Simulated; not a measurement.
**BaZrO3 (Pm-3m): the host for defect calculations**

Aim: the runs on the perfect crystal BaZrO3 (Pm-3m) that a defect calculation needs first.

Calculated with an electronic-structure code; plane-wave PAW DFT, PBE; relaxation of the host's cell and atoms; PAW set soft_1, in the first sound run; inputs show where later runs differ.

**What experiment says.**

“Excitation-Dependent Photoluminescence of BaZrO3:Eu3+ Crystals” (2022, pmc:9457899) reports for BaZrO3, cubic perovskite, by XRD Rietveld refinement (undoped submicron crystals from molten salt synthesis): lattice constant a (a, undoped) 4.1947 ± 0.0002 Å [submicron molten-salt powder; measurement temperature not stated].

For BaZrO3, cubic perovskite (ceramic, earlier study, 10 K), “Broadband dielectric spectroscopy of Ba(Zr,Ti)O3: dynamics of relaxors and diffuse ferroelectrics” (2013, arxiv:1312.3131) quotes earlier work: static dielectric constant (static permittivity) about 40 [polycrystalline ceramic; value quoted from the authors' earlier paper].

**1. Set-up**

Symmetry: Pm-3m, No. 221, cubic system. Conventional cell: a = 4.212 Å, b = 4.212 Å, c = 4.212 Å, α = 90.00°, β = 90.00°, γ = 90.00°. Nearest to Ba lie 12 O at 2.98 Å. Zr has 6 O at 2.11 Å nearest. O has 2 Zr at 2.11 Å and 4 Ba at 2.98 Å nearest. Farther neighbours and most contacts between anions are not listed.

**2. Host cell relaxation**

Cell and atoms are relaxed together, until forces and stress fall under their thresholds.

File cell/input.yaml:

```yaml
crystal:
  lattice:
    - [4.2123872, 0.0, 0.0]
    - [0.0, 4.2123872, 0.0]
    - [0.0, 0.0, 4.2123872]
  atoms:
    - { symbol: Ba, position: [0.0, 0.0, 0.0] }
    - { symbol: Zr, position: [0.5, 0.5, 0.5] }
    - { symbol: O, position: [0.5, 0.0, 0.5] }
    - { symbol: O, position: [0.5, 0.5, 0.0] }
    - { symbol: O, position: [0.0, 0.5, 0.5] }
basis:
  ecutwfc: 420
  xc_grid: 2
hamiltonian:
  xc: pbe
  pseudopotentials: { kind: paw, paw: { folder: soft_1 } }
kpoints:
  mp_grid: { grid: [7, 7, 7] }
scf:
  occupations: { method: fixed }
  max_iter: 100
relax:
  f_tol: 0.005
  max_steps: 60
  cell: {}
output:
  forces: true
  stress: true
checkpoint:
  write: "../cell.run"
  compress: false
  write_wavefunctions: false
  write_every: 100000
```

Launch:

```bash
> dft run input.yaml --threads 4 --pin off --max-ram 17899MiB --backend cpu --events-out ev --progress --plain --runs-dir out
```

Numbers of over 12 decimals in the logs are rounded to 6 here.

The log of the run:

```text
[... repeated set-up lines and file paths are left out, and long positions are rounded to six places ...]
Engine: dft, aarch64-unknown-linux-gnu
Pseudopotentials: kind: paw
Pseudopotential: Ba, paw, valence charge 10, recommended cutoff 420 eV (normal), soft_1/Ba.paw
Pseudopotential: Zr, paw, valence charge 12, recommended cutoff 420 eV (normal), soft_1/Zr.paw
Pseudopotential: O, paw, valence charge 6, recommended cutoff 420 eV (normal), soft_1/O.paw
Functional definition: PBE
  parameter kappa = 0.804
  parameter beta = 0.066725
  exchange = pbe_x(kappa = kappa, mu = beta*pi^2/3)
  correlation = pbe_c(beta = beta)
Crystal: 5 atoms, lattice volume = 74.745 Å³
Basis set: ecut = 420 eV, 1419 PW (Γ), exchange–correlation on 60×60×60 points (8 copies of the dense FFT grid, shifted against one another)
Bands: 25, of which v1, the nominal top of the filled ones, is band 20 counted from 1 (19 counted from 0)
Symmetry: 48 space group operations
Space group: Pm-3m (ITA 221), of the structure as read, at distance tolerance 4.2e-5 Å
k-points: 20 of 343
Non-local potential: Ba, projectors of the file, l = 0: 3, l = 1: 2, l = 2: 2, l = 3: 2
Non-local potential: Zr, projectors of the file, l = 0: 3, l = 1: 2, l = 2: 2, l = 3: 1
Non-local potential: O, projectors of the file, l = 0: 2, l = 1: 2, l = 2: 1
PAW form: soft (Blöchl's): semilocal exchange-correlation on the pseudo side does not see the compensation charge
PAW one-centre angular grid: Ba, 194 points (default); XC on 64 Gauss nodes
PAW one-centre angular grid: Zr, 590 points (default); XC on 64 Gauss nodes
PAW one-centre angular grid: O, 110 points (default); XC on 64 Gauss nodes
Initial density: superposition of atomic densities (chi_scale 0.1, normalization cell, long waves kept (reshape's long-wave potential 0.00 eV rms))
Initial wavefunctions: pseudopotential atomic-orbital guess
Functional: x = pbe(κ = 0.804, μ = 0.219515), c = pbe(β = 0.066725)
SCF iter   1: F=—  HF=-11844.948273 eV  |F-HF|=—  |Δ(HF+E_count)|=         —  Δρ=5.00e-2  dr2=1.33e0  ethr=3.10e-3  ⟨swp⟩=4.8  Hψ=2132  notcnv=0  defer=40
preconditioner: auto → Resta (q_TF=auto, 2.458 Å⁻¹)  ε∞=3.9  [insulator: Δε(μ)=2.879 eV  Ē_g=15.120 eV  n_scr=18 (ndim 8)  ℏωp=25.8 eV  f_vac=0.000  ε∞_Penn≈3.9]
SCF iter   2: F=—  HF=-11844.860357 eV  |F-HF|=—  |Δ(HF+E_count)|=   8.79e-2  Δρ=2.31e-2  dr2=4.09e-1  ethr=3.10e-3  ⟨swp⟩=2.7  Hψ=922  notcnv=0  defer=38
SCF iter   3: F=—  HF=-11844.872327 eV  |F-HF|=—  |Δ(HF+E_count)|=   1.20e-2  Δρ=1.29e-2  dr2=9.36e-2  ethr=1.02e-3  ⟨swp⟩=2.5  Hψ=763  notcnv=0  defer=51
SCF iter   4: F=—  HF=-11844.885879 eV  |F-HF|=—  |Δ(HF+E_count)|=   1.36e-2  Δρ=2.01e-3  dr2=1.97e-3  ethr=2.34e-4  ⟨swp⟩=2.4  Hψ=861  notcnv=0  defer=52
SCF iter   5: F=—  HF=-11844.888705 eV  |F-HF|=—  |Δ(HF+E_count)|=   2.83e-3  Δρ=2.79e-4  dr2=5.47e-5  ethr=4.93e-6  ⟨swp⟩=2.0  Hψ=797  notcnv=0  defer=55
SCF iter   6: F=—  HF=-11844.888747 eV  |F-HF|=—  |Δ(HF+E_count)|=   4.19e-5  Δρ=6.21e-5  dr2=3.18e-6  ethr=1.37e-7  ⟨swp⟩=2.0  Hψ=896  notcnv=0  defer=50
SCF iter   7: F=—  HF=-11844.888750 eV  |F-HF|=—  |Δ(HF+E_count)|=   3.61e-6  Δρ=1.57e-5  dr2=1.89e-7  ethr=7.96e-9  ⟨swp⟩=2.1  Hψ=800  notcnv=0  defer=50
SCF iter   8: F=-11844.888750 eV  HF=-11844.888750 eV  |F-HF|=1.54e-9  |Δ(HF+E_count)|=   1.31e-7  Δρ=2.97e-6  dr2=4.87e-9  ethr=2.50e-10  ⟨swp⟩=4.0  Hψ=1756  notcnv=0
SCF 1 converged in 8 iterations: F = -11844.888750 eV  dr2 = 4.87e-9
  greatest PAW one-centre occupation: 0.998 electrons in one spin orbital (limit 2), on the Zr atom at site 1 (counted from 0), in its partial waves of l = 0
relax step   1: F+E_penalty+E_count = -11844.88875038 eV  Δ(F+E_penalty+E_count) = +0.000e0 eV  max|allowed force component| = 1.817e-29 eV/Å  Δτ_max = 0.0000 Å  P = +1.614 GPa  Ω = 74.745 Å³  (8 SCF iters, dr2 threshold 1.00e-7 eV, accepted)
[... the SCF cycles and remarks between the steps are left out from here to the last step ...]
relax step   2: F+E_penalty+E_count = -11844.88956112 eV  Δ(F+E_penalty+E_count) = -8.107e-4 eV  max|allowed force component| = 9.427e-30 eV/Å  Δτ_max = 0.0000 Å  P = -0.794 GPa  Ω = 75.916 Å³  energy of the carried Pulay correction = -2.070e-3 eV  (5 SCF iters, dr2 threshold 5.00e-7 eV, accepted)
relax step   3: F+E_penalty+E_count = -11844.89123308 eV  Δ(F+E_penalty+E_count) = -1.672e-3 eV  max|allowed force component| = 1.809e-29 eV/Å  Δτ_max = 0.0000 Å  P = -0.012 GPa  Ω = 75.526 Å³  energy of the carried Pulay correction = -1.384e-3 eV  (4 SCF iters, dr2 threshold 5.00e-7 eV, accepted)
Initial wavefunctions: pseudopotential atomic-orbital guess (no wavefunctions were taken with the density)
iter 1 solved again at ethr=5.87e-8 eV; its pass at ethr=3.10e-3 eV (dr2=2.35e-5 eV) is discarded
SCF iter   1: F=—  HF=-11844.892746 eV  |F-HF|=—  |Δ(HF+E_count)|=         —  Δρ=5.98e-5  dr2=5.05e-7  ethr=5.87e-8  ⟨swp⟩=3.0  Hψ=3615  notcnv=0  defer=57
SCF iter   2: F=—  HF=-11844.892709 eV  |F-HF|=—  |Δ(HF+E_count)|=   3.67e-5  Δρ=3.27e-5  dr2=1.54e-7  ethr=1.26e-9  ⟨swp⟩=2.6  Hψ=908  notcnv=0  defer=47
SCF iter   3: F=—  HF=-11844.892710 eV  |F-HF|=—  |Δ(HF+E_count)|=   3.33e-7  Δρ=1.11e-5  dr2=3.43e-8  ethr=3.84e-10  ⟨swp⟩=2.5  Hψ=834  notcnv=0  defer=47
SCF iter   4: F=—  HF=-11844.892710 eV  |F-HF|=—  |Δ(HF+E_count)|=   4.18e-8  Δρ=2.91e-6  dr2=3.25e-9  ethr=8.58e-11  ⟨swp⟩=2.0  Hψ=780  notcnv=0  defer=47
SCF iter   5: F=—  HF=-11844.892710 eV  |F-HF|=—  |Δ(HF+E_count)|=   1.91e-9  Δρ=1.05e-6  dr2=6.09e-10  ethr=8.13e-12  ⟨swp⟩=2.0  Hψ=744  notcnv=0  defer=47
SCF iter   6: F=-11844.892710 eV  HF=-11844.892710 eV  |F-HF|=6.18e-11  |Δ(HF+E_count)|=  9.24e-10  Δρ=2.68e-7  dr2=3.38e-11  ethr=1.00e-12  ⟨swp⟩=3.0  Hψ=2021  notcnv=0
SCF 4 converged in 6 iterations: F = -11844.892710 eV  dr2 = 3.38e-11
relax step   4: F+E_penalty+E_count = -11844.89270982 eV  Δ(F+E_penalty+E_count) = -1.477e-3 eV  max|allowed force component| = 4.828e-29 eV/Å  Δτ_max = 0.0000 Å  P = +0.023 GPa  Ω = 75.526 Å³  stress off target by 2.34e-2 GPa  SCF on the basis re-selected at this cell (its energy is not comparable with the rows above)  (6 SCF iters)
basis re-selected at this cell: Δ(F+E_penalty+E_count) = -1.477e-3 eV, ΔP = +0.036 GPa vs the last step (what re-selecting the basis moved, of the pressure what is left beyond the Pulay correction that the steps carried, after the strain that the cell walked [...]
SCF converged after 6 iterations
Free energy (F): -11844.892710 eV
Harris-Foulkes:  -11844.892710 eV  (|F-HF|=6.18e-11)
Internal energy: -11844.892710 eV  (E = F + TS)
E sigma→0 (E₀):  -11844.892710 eV
Fermi energy:    9.428014 eV
--- Per-component energies (eV) ---
  E_band       = -105.980249
  E_kinetic    = 982.756886
  E_local      = -1965.792723  (includes V_loc(G=0)·N_el)
  E_nonlocal   = 321.507491
  E_hartree    = 704.646543
  E_xc         = -571.114543
  E_vxc        = -589.403725  (∫ρ·V_xc dr)
  E_paw        = -8645.849300  (= ΣΔE_a)
  E_vpaw       = -264.343432  (= ΣTr[D̂ρ^β])
  E_aug_tail   = 0.002291  (compensation charges beyond the density's cutoff)
  E_ewald      = -2671.049355
  E_smearing   = -0.000000  (= −TS)
  E_closure    = 0.000000  (closes the sum)
  Σ components = -11844.892710   (vs F -11844.892710, Δ=0.00e0)
--- Forces (eV/Å), atoms counted from 1 ---
  atom   1  Ba     0.00000000     0.00000000    -0.00000000
  atom   2  Zr     0.00000000     0.00000000     0.00000000
  atom   3  O      0.00000000     0.00000000     0.00000000
  atom   4  O     -0.00000000     0.00000000     0.00000000
  atom   5  O      0.00000000    -0.00000000     0.00000000
  max |Σ_I F_I| component: 2.84e-29 eV/Å
--- Stress (GPa, compression-positive) ---
        0.023406       0.000000       0.000000
       -0.000000       0.023406       0.000000
        0.000000       0.000000       0.023406
  P = ⅓ Tr σ = 0.0234 GPa (0.234 kbar)
--- Relaxed structure (3 steps of the walk, 3 accepted, 1 SCFs on fresh bases) ---
  F+E_penalty+E_count = -11844.89270982 eV   max|allowed force component| = 4.828e-29 eV/Å   (the final SCF, on the basis selected at the relaxed cell)
  cell:  # Å, volume = 75.5262 Å³
    - [4.227004, 0, 0]
    - [0, 4.227004, 0.0]
    - [0, 0.0, 4.227004]
  atoms:
    - { symbol: Ba, position: [0, 0, 0] }
    - { symbol: Zr, position: [0.500000, 0.500000, 0.500000] }
    - { symbol: O, position: [0.500000, 0, 0.500000] }
    - { symbol: O, position: [0.500000, 0.500000, 0] }
    - { symbol: O, position: [0, 0.500000, 0.500000] }
```

It took 2.6 s on 4 threads of Arm Neoverse V1, shared host; peak memory 0.4 GiB.

The steps of the relaxation:

```
step  energy less that of the first step (eV)  largest force component (eV/Å)  pressure (GPa)  volume (Å³)
   1                                   0.0000                          0.0000            1.61        74.75
   2                                  -0.0008                          0.0000           -0.79        75.92
   3                                  -0.0025                          0.0000           -0.01        75.53
  4*                                  -0.0040                          0.0000            0.02        75.53
```

Relaxation steps marked * repeat the geometry before them on a plane-wave basis chosen anew for their cell, so energy and pressure can jump there.

Forces are held to the 48 operations that the run works with; a distortion that breaks them can't arise in this run.

```
conventional cell, symmetrised  before  after  change
                         a (Å)   4.212  4.227  +0.3 %
                         b (Å)   4.212  4.227  +0.3 %
                         c (Å)   4.212  4.227  +0.3 %
              volume (Å³/atom)   14.95  15.11  +1.0 %
```

Final coordinates:

```xyz
5
Lattice="4.2270 0.0000 0.0000 0.0000 4.2270 0.0000 0.0000 0.0000 4.2270" Properties=species:S:1:pos:R:3 pbc="T T T"
Ba    0.0000    0.0000    0.0000
Zr    2.1135    2.1135    2.1135
O     2.1135    0.0000    2.1135
O     2.1135    2.1135    0.0000
O     0.0000    2.1135    2.1135
```

This step gave:

- pressure: 0.02341 GPa

The relaxation ends with a pressure of 0.02 GPa.

**3. Dielectric tensors of the host**

The response to a uniform electric field gives the electronic dielectric tensor.

This step: plane-wave PAW DFPT, PBEsol; dielectric tensors, Born charges and zone-centre modes of the host; PAW set soft_1.

File eps/input.yaml:

```yaml
crystal:
  lattice:
    - [4.2270036042, 0.0, 0.0]
    - [0.0, 4.2270036042, 0.0]
    - [0.0, 0.0, 4.2270036042]
  atoms:
    - { symbol: Ba, position: [0.0, 0.0, 0.0] }
    - { symbol: Zr, position: [0.5, 0.5, 0.5] }
    - { symbol: O, position: [0.5, 0.0, 0.5] }
    - { symbol: O, position: [0.5, 0.5, 0.0] }
    - { symbol: O, position: [0.0, 0.5, 0.5] }
basis:
  ecutwfc: 420
hamiltonian:
  xc: pbesol
  pseudopotentials: { kind: paw, paw: { folder: soft_1 }, xc_functional: pbe }
kpoints:
  mp_grid: { grid: [6, 6, 6] }
scf:
  occupations: { method: fixed }
  max_iter: 100
phonons:
  method: dfpt
  dielectric: true
  rigid_motions: translations
```

The log of the run:

```text
[...]
Crystal: 5 atoms, lattice volume = 75.526 Å³
Basis set: ecut = 420 eV, 1419 PW (Γ), exchange–correlation on 60×60×60 points (8 copies of the dense FFT grid, shifted against one another)
Bands: 25, of which v1, the nominal top of the filled ones, is band 20 counted from 1 (19 counted from 0)
Symmetry: 48 space group operations
k-points: 80 of 216 (irreducible under 2 space group operations, time reversal used)
[...]
SCF iter   1: F=—  HF=-11683.433788 eV  |F-HF|=—  |Δ(HF+E_count)|=         —  Δρ=6.13e-2  dr2=1.98e0  ethr=3.10e-3  ⟨swp⟩=5.2  Hψ=8619  notcnv=0  defer=168
[...]
SCF iter  10: F=-11683.136416 eV  HF=-11683.136416 eV  |F-HF|=1.82e-12  |Δ(HF+E_count)|=  3.82e-11  Δρ=7.79e-8  dr2=4.57e-12  ethr=1.00e-12  ⟨swp⟩=12.8  Hψ=13022  notcnv=0
SCF 1 converged in 10 iterations: F = -11683.136416 eV  dr2 = 4.57e-12
[...]
DFPT response loops at Γ: preconditioner auto → none (the input reference at scf.mixing.eps_inf says where Resta's filter doesn't serve); β = 0.50; Broyden in place of MSR1
── the response to a field inside a basis, on 6×6×6 k-points: an SCF that follows is theirs, and a resumed run solves both again ──
Bands: 21, of which v1, the nominal top of the filled ones, is band 20 counted from 1 (19 counted from 0)
k-points: 10 of 216
[...]
Eigensolver: Dense (10 Hₖ)
SCF iter   1: F=—  HF=-11683.130748 eV  |F-HF|=—  |Δ(HF+E_count)|=         —  Δρ=3.19e-4  dr2=1.38e-5  ethr=1.00e-1
[...]
SCF iter   4: F=-11683.130751 eV  HF=-11683.130751 eV  |F-HF|=3.69e-9  |Δ(HF+E_count)|=   1.42e-7  Δρ=3.24e-6  dr2=8.74e-9  ethr=1.48e-9
SCF 1 converged in 4 iterations: F = -11683.130751 eV  dr2 = 8.74e-9
[...]
SCF converged after 10 iterations
Free energy (F): -11683.136416 eV
[...]
Internal energy: -11683.136416 eV  (E = F + TS)
E sigma→0 (E₀):  -11683.136416 eV
Fermi energy:    9.324280 eV
[...]
--- Band table (eV; the first three rows and the last of 80) ---
[...]
[... further k-points left out ...]
--- Phonons (Γ-DFPT): 4 representative perturbations + reference, on 80 of 216 k-points (Σ response iterations 12) ---
  k mesh reduced under 2 symmetry operations, with k and −k counted as one. Each operation leaves every solved perturbation unchanged. A smaller set is not considered because the run solves the response to a homogeneous field
  ASR residual: 1.943e-5 → 0.000e0 eV/Å²; symmetrization residual: 3.876e-6 eV/Å²
  ASR residual per site (eV/Å²): 1.46e-5 1.57e-5 1.94e-5 1.94e-5 1.94e-5
  Γ frequencies (cm⁻¹): 0.00 0.00 0.00 73.05 73.05 73.05 177.77 177.77 177.77 181.94 181.94 181.94 459.62 459.62 459.62
  ε∞ (high-frequency dielectric tensor):
        4.933880     0.000000     0.000000
        0.000000     4.933880     0.000000
        0.000000     0.000000     4.933880
  ε⁰ (static dielectric tensor: ions relaxed, cell fixed):
      107.097018     0.000000     0.000000
        0.000000   107.097018    -0.000000
        0.000000    -0.000000   107.097018
  ε⁰ − ε∞ (ionic part):
      102.163138     0.000000     0.000000
        0.000000   102.163138    -0.000000
        0.000000    -0.000000   102.163138
  softest optical mode at Γ: 73.05 cm⁻¹; the repairs (sum rule, projections) moved no ω² at Γ by more than (1.15 cm⁻¹)²
  Born effective charges Z* (e; rows j = field, columns β = displacement):
    site 0:
         2.73463    0.00000   -0.00000
        -0.00000    2.73463    0.00000
        -0.00000    0.00000    2.73463
    site 1:
         6.10305    0.00000   -0.00000
        -0.00000    6.10305   -0.00000
        -0.00000    0.00000    6.10305
    site 2:
        -2.00073   -0.00000    0.00000
         0.00000   -4.83622    0.00000
         0.00000    0.00000   -2.00073
    site 3:
        -2.00073   -0.00000   -0.00000
        -0.00000   -2.00073    0.00000
         0.00000    0.00000   -4.83622
    site 4:
        -4.83622   -0.00000   -0.00000
         0.00000   -2.00073    0.00000
        -0.00000    0.00000   -2.00073
  Z* charge neutrality: 1.086e-2 e pre-enforcement
  solved inside a basis spanned on kpoints, on 6×6×6 k-points, its susceptibility summed on 10×10×10: ε∞ is read to err by 1.6e-2, Z* by 3.4e-2 e (field_mesh: kpoints solves on kpoints); Z* is corrected for what the basis lacks
  optical modes at Γ without the LO–TO term, one row a degenerate level:
      ω (cm⁻¹)  modes    IR ((D/Å)²/amu)
         73.05      3            43.7395
        177.77      3            76.8596
        181.94      3             0.0000
        459.62      3            47.2457
  optical modes at Γ + LO–TO along q̂ = [1.0000, 0.0000, 0.0000]:
      ω (cm⁻¹)  modes    IR ((D/Å)²/amu)
         73.05      2            29.1597
        117.91      1             0.1087
        177.77      2            51.2397
        181.94      3             0.0000
        362.59      1             5.1222
        459.62      2            31.4972
        650.42      1            50.7174
  optical modes at Γ + LO–TO along q̂ = [0.0000, 1.0000, 0.0000]:
      ω (cm⁻¹)  modes    IR ((D/Å)²/amu)
         73.05      2            29.1597
        117.91      1             0.1087
        177.77      2            51.2397
        181.94      3             0.0000
        362.59      1             5.1222
        459.62      2            31.4972
        650.42      1            50.7174
  optical modes at Γ + LO–TO along q̂ = [0.0000, 0.0000, 1.0000]:
      ω (cm⁻¹)  modes    IR ((D/Å)²/amu)
         73.05      2            29.1597
        117.91      1             0.1087
        177.77      2            51.2397
        181.94      3             0.0000
        362.59      1             5.1222
        459.62      2            31.4972
        650.42      1            50.7174
```

Wall time 37 s (4 threads); peak memory 0.97 GiB.

Electronic dielectric tensor:

```
4.93 0.00 0.00
0.00 4.93 0.00
0.00 0.00 4.93
```

Static dielectric tensor:

```
107.1   0.0   0.0
  0.0 107.1   0.0
  0.0   0.0 107.1
```

The electronic dielectric tensor is isotropic, 4.93. The static dielectric tensor is isotropic, 107.1.

(Continued in part 2 of 3.)

[Logs are printed without paths, hosts, clocks, repeated set-up lines and the standing remarks that a program may print on its own settings, such as how far it seeks lower states.]

[Hosts, paths, dates, database ids (printed as entryN), source tags and the programs' standing remarks are cut or masked in the printed files.]

[Runs of the host that timed out are not shown.]

[For some hosts the program warned that the k-mesh of the response run may be too coarse for force constants and the static dielectric constant; such warnings are not always shown.]
